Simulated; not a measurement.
# TiI2 (model structure) sheet: optical absorption, part 2 of 2

A sheet has no bulk dielectric constant, so the results for TiI2 (model structure) are given per area. The cell was made here by substitution or stacking, whether or not such a phase is known.

DFT, PBE, plane-wave PAW, default files, scalar-relativistic, independent-particle optical response without local fields.

So far. Step 3 (Ground state and bands): There are states at the Fermi level within the smearing, so the occupations stay smeared and the carriers get a Drude term.

### 4. Spectrum

With the density converged, the vertical transitions are summed over the zone.

This step: DFT, PBE, plane-wave PAW, default files, scalar-relativistic, independent-particle optical response without local fields.

The input, input.yaml:

```yaml
crystal:
  lattice:
    - [3.8475819738, 0.0, 0.0]
    - [-1.9237909869, 3.3321037324, 0.0]
    - [0.0, 0.0, 18.53]
  atoms:
    - { symbol: I, position: [0.0, 0.0, 0.5952303981] }
    - { symbol: I, position: [0.6666666667, 0.3333333333, 0.4047696019] }
    - { symbol: Ti, position: [0.3333333333, 0.6666666667, 0.5] }
kpoints:
  mp_grid: { grid: [9, 9, 1] }
scf:
  occupations: { method: fermi_dirac, width: 0.05 }
hamiltonian:
  xc: pbe
  pseudopotentials: { kind: paw }
output:
  optics:
    e_range: [0, 15]
    de: 0.05
    sigma: 0.2
    drude_damping: 0.1
    nscf_kmesh: { grid: [24, 24, 1] }
    bands: { spectra_wanted_up_to: 15 }
```

Started as:

```sh
dft run input.yaml --threads 4 --pin off --max-ram 8192MiB --backend cpu --events-out ev --progress --plain --runs-dir out
```

Numbers of over 12 decimals in the logs are rounded to 6 here.

Log:

```text
[...]
Crystal: 3 atoms, lattice volume = 237.565 Å³
Basis set: ecut = 420 eV, 4645 PW (Γ)
Bands: 28, of which v1, the nominal top of the filled ones, is band 23 counted from 1 (22 counted from 0)
Symmetry: 12 space group operations
[...]
k-points: 12 of 81
[...]
SCF iter   1: F=—  HF=-17527.309792 eV  |F-HF|=—  |Δ(HF+E_count)|=         —  Δρ=1.97e-3  dr2=4.71e-2  ethr=1.77e-3  ⟨swp⟩=10.2  Hψ=1867  notcnv=0
[...]
SCF iter  11: F=-17527.302561 eV  HF=-17527.302561 eV  |F-HF|=2.18e-11  |Δ(HF+E_count)|=  7.28e-12  Δρ=2.52e-8  dr2=1.53e-12  ethr=1.00e-12  ⟨swp⟩=4.4  Hψ=995  notcnv=0
SCF 1 converged in 11 iterations: F = -17527.302561 eV  dr2 = 1.53e-12
[...]
WARN: output.optics: on 14 of the rows wanted, those up to 15.000 eV, the energy-loss function is not bounded in the bands left out, and is left empty along some axis. In full: what the bands over the 90 summed would add to eps1, eps2 and the energy-loss function is held between a lower and an upper bound (8 Lanczos steps). eps1, eps2 and their loss function (loss_summed_bands) are given on every row as the summed ba [...]
SCF converged after 11 iterations
Free energy (F): -17527.302561 eV
[...]
Internal energy: -17527.267816 eV  (E = F + TS)
E sigma→0 (E₀):  -17527.285189 eV
Entropy (-TS):   -0.034745 eV (-11.582 meV/atom)
Fermi energy:    1.596313 eV
[...]
--- Band table (eV; the first three rows and the last of 12) ---
  k-point 0: bands = [... 19 lower, -1.7172, -0.4985, -0.4985, 1.3957, 1.4803, 1.4803, 3.0269, 3.0269, ... 1 higher]
  k-point 1: bands = [... 19 lower, -1.7469, -1.2617, -0.7355, 1.3647, 1.6504, 1.6646, 2.7415, 2.9838, ... 1 higher]
  k-point 2: bands = [... 19 lower, -1.9350, -1.8380, -1.1780, 1.1375, 1.9412, 1.9516, 2.6638, 2.9756, ... 1 higher]
  k-point 11: bands = [... 19 lower, -3.1868, -2.5525, -2.5525, 1.9958, 1.9958, 2.0445, 3.0155, 3.0155, ... 1 higher]
```

Elapsed: 29 s, on 4 threads of AMD EPYC 9R45, shared host; peak memory 2 GiB; 1.9 min of CPU time.

Numbers from this step:

* strongest absorbance peak: 9.284 eV
* peak absorbance: 17.58 %
* bands summed: 90
* spectra valid up to: 20.78 eV
* program's estimate of the k-sum error in Im epsilon: 0.03 %
* electrons in the f-sum: 28.58

The absorbance of the free sheet, E ∥ x or y has structure finer than the step of the table below, so its rows give means over 0.5 eV, whole bins alone (the curve runs from 0.3 to 15 eV). Peaks (eV: height): 4.70: 14.2, 8.00: 16.6, 9.30: 17.6.

Table of absorbance of the free sheet, E ∥ x or y by photon energy; means over each step:

| photon energy (eV) | absorbance of the free sheet, E ∥ x or y (%) |
| --- | --- |
| 1.0 | 1.10 |
| 1.5 | 1.01 |
| 2.0 | 0.743 |
| 2.5 | 0.829 |
| 3.0 | 0.641 |
| 3.5 | 2.86 |
| 4.0 | 6.21 |
| 4.5 | 11.6 |
| 5.0 | 11.6 |
| 5.5 | 8.99 |
| 6.0 | 8.19 |
| 6.5 | 9.57 |
| 7.0 | 13.9 |
| 7.5 | 14.8 |
| 8.0 | 15.9 |
| 8.5 | 13.7 |
| 9.0 | 14.9 |
| 9.5 | 14.8 |
| 10.0 | 12.1 |
| 10.5 | 11.3 |
| 11.0 | 9.39 |
| 11.5 | 7.59 |
| 12.0 | 6.53 |
| 12.5 | 5.62 |
| 13.0 | 4.94 |
| 13.5 | 4.25 |
| 14.0 | 3.73 |
| 14.5 | 3.77 |

The Im polarisability per area, E ∥ x or y has structure finer than the step of the table below, so its rows give means over 0.5 eV, whole bins alone (the curve runs from 0.3 to 15 eV). Peaks (eV: height): 4.65: 5.58, 7.10: 4.06, 9.30: 3.64.

The Im polarisability per area, E ∥ x or y by photon energy; means over each step:

photon energy (eV), Im polarisability per area, E ∥ x or y (Å) and a bar:
```
      1.0        1.8 ##########
      1.5        1.1 #####
      2.0        0.6 ##
      2.5        0.5 #
      3.0        0.3 
      3.5        1.3 #######
      4.0        2.6 ################
      4.5        4.6 ##############################
      5.0        4.2 ###########################
      5.5        2.8 ##################
      6.0        2.3 ##############
      6.5        2.6 ################
      7.0        3.7 #######################
      7.5        3.7 #######################
      8.0        3.7 ########################
      8.5        2.9 ##################
      9.0        3.1 ###################
      9.5        2.9 ##################
     10.0        2.2 #############
     10.5        1.9 ###########
     11.0        1.5 ########
     11.5        1.1 ######
     12.0        0.9 ####
     12.5        0.8 ###
     13.0        0.6 ##
     13.5        0.5 #
     14.0        0.4 #
     14.5        0.4 #
```

Re polarisability per area, E ∥ x or y against photon energy:

photon energy (eV), Re polarisability per area, E ∥ x or y (Å) and a bar from the least value:
```
      0.5      -42.2 
      1.0       -7.2 #######################
      1.5       -2.1 ##########################
      2.0        0.2 ############################
      2.5        1.3 ############################
      3.0        2.3 #############################
      3.5        4.0 ##############################
      4.0        3.6 ##############################
      4.5        3.7 ##############################
      5.0        0.3 ############################
      5.5        0.2 ############################
      6.0        1.3 ############################
      6.5        1.0 ############################
      7.0        1.6 ############################
      7.5        0.2 ############################
      8.0       -0.3 ###########################
      8.5       -0.6 ###########################
      9.0       -0.4 ###########################
      9.5       -1.9 ##########################
     10.0       -1.5 ##########################
     10.5       -1.5 ##########################
     11.0       -1.9 ##########################
     11.5       -1.5 ##########################
     12.0       -1.5 ##########################
     12.5       -1.3 ###########################
     13.0       -1.2 ###########################
     13.5       -1.1 ###########################
     14.0       -1.0 ###########################
     14.5       -0.8 ###########################
     15.0       -0.8 ###########################
```

### 5. Outcome

- gap on the path: 0 eV
- strongest absorbance peak: 9.28 eV
- peak absorbance: 17.6 %

What this shows: At this level (PBE, independent particles) the TiI2 sheet is metallic or nearly so and absorbs 0.8 % of green light at normal incidence. In the base run the highest peak of the absorbance, the carriers’ rise at the lowest energies apart, is 17.6 % of normally incident light, at 9.28 eV (E ∥ x, up to 15 eV). The carriers' damping of 0.1 eV is typed, not computed; it shapes the response at the lowest energies. The run has no spin polarisation; magnetic order or correlation, untested here, could change the spectrum. Spin-orbit coupling is left out although heavy atoms are present. In the base run the cell is 18.5 Å high, and the in-plane polarisability is (ε − 1) times that height over 4π; a run in another cell uses its own height. The Fermi-Dirac width of 0.05 eV acts as an electron temperature of 580 K in the carriers' term.

[Logs are printed without paths, hosts, clocks, repeated set-up lines and the standing remarks that a program may print on its own settings, such as how far it seeks lower states.]

[Hosts, paths, dates, database ids (printed as entryN), source tags and the programs' standing remarks are cut or masked in the printed files.]
